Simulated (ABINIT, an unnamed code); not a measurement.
Two runs on CsCdCl3 (Pm-3m).

The database entry behind the starting cell is an old determination (1928), so it need not match the best structure at ambient conditions.

It takes space group Pm-3m (No. 221, cubic). Conventional cell: a = 5.200 Å, b = 5.200 Å, c = 5.200 Å, α = 90.00°, β = 90.00°, γ = 90.00°. Cs has 12 Cl at 3.68 Å nearest. Nearest to Cd lie 6 Cl at 2.60 Å. Nearest to Cl lie 2 Cd at 2.60 Å and 4 Cs at 3.68 Å. Farther neighbours and most contacts between anions are not listed.

```xyz
5
Lattice="5.2000 0.0000 0.0000 0.0000 5.2000 0.0000 0.0000 0.0000 5.2000" Properties=species:S:1:pos:R:3 pbc="T T T"
Cs    0.0000    0.0000    0.0000
Cd    2.6000    2.6000    2.6000
Cl    0.0000    2.6000    2.6000
Cl    2.6000    0.0000    2.6000
Cl    2.6000    2.6000    0.0000
```

The cell and positions come from the Crystallography Open Database and are kept as given unless a step says otherwise. Spin-orbit coupling is left out unless a run names it.

The first (ABINIT, G0W0 on LDA, norm-conserving files, 2×2×2 mesh, 196 bands, screening to 141.5 eV, Godby-Needs plasmon pole) moved the gap on the mesh from 1.51 eV to 3.70 eV.

What gap does the second give (unnamed code, G0W0 on LDA, norm-conserving files, 2×2×2 mesh, 196 bands, screening to 141.5 eV, Godby-Needs plasmon pole)?

3.70 eV, that is +0.01 eV from the first. The unnamed code solves the quasiparticle equation, where the first program linearises it; linearised, the unnamed code gives 3.719 eV. The starting gaps are 1.511 eV and 1.491 eV, so the corrections differ by +0.026 eV. No run here separates the causes.

In the G0W0 run levels were corrected at 2 k points alone, so a gap called «on the mesh» is the least over those, and an edge elsewhere would be missed.

The 2×2×2 mesh is coarse for this cell (its supercell is 10 Å along the shortest edge). The RPA ε∞ on it, from the LDA start, is 4.45; such meshes misread the long-range screening, most where the gap is narrow.

Wall times in the study that this comes from, which may hold more runs than are used here (LDA, CsCdCl3, 5 atoms), on shared hosts:

| program | run | k-mesh | cutoff | bands | empty bands | screening cutoff | frequencies | hardware | wall time |
| --- | --- | --- | --- | --- | --- | --- | --- | --- | --- |
| unnamed code | G0W0 | 2×2×2 | 1278.9 eV | – | 171 | 141.5 eV | plasmon pole | 4 threads of Intel Xeon Platinum 8375C at 2.90GHz (Ice Lake) | 11 s |

Each time is that of one step. Some steps read the files of earlier runs, which need not all be listed here.

[Paths, hosts, dates, memory and timing lines, banners, echoed tables and standing remarks are left out of the program output.]

[Logs are printed without paths, hosts, clocks, repeated set-up lines and the standing remarks that a program may print on its own settings, such as how far it seeks lower states.]

[Runs of the session that timed out or met a known fault of the program may be left out.]

[Hosts, paths, dates, database ids (printed as entryN), source tags and the programs' standing remarks are cut or masked in the printed files.]

[G0W0 gaps are taken among the corrected bands and points alone; a level outside them can change the order at an edge.]

[Where the unnamed code stands beside ABINIT at settings called matched, ABINIT's density can come from a denser mesh and the files from another edition; pairs whose starting gaps differed by over 0.03 eV were left out, so agreement reads better than it is.]
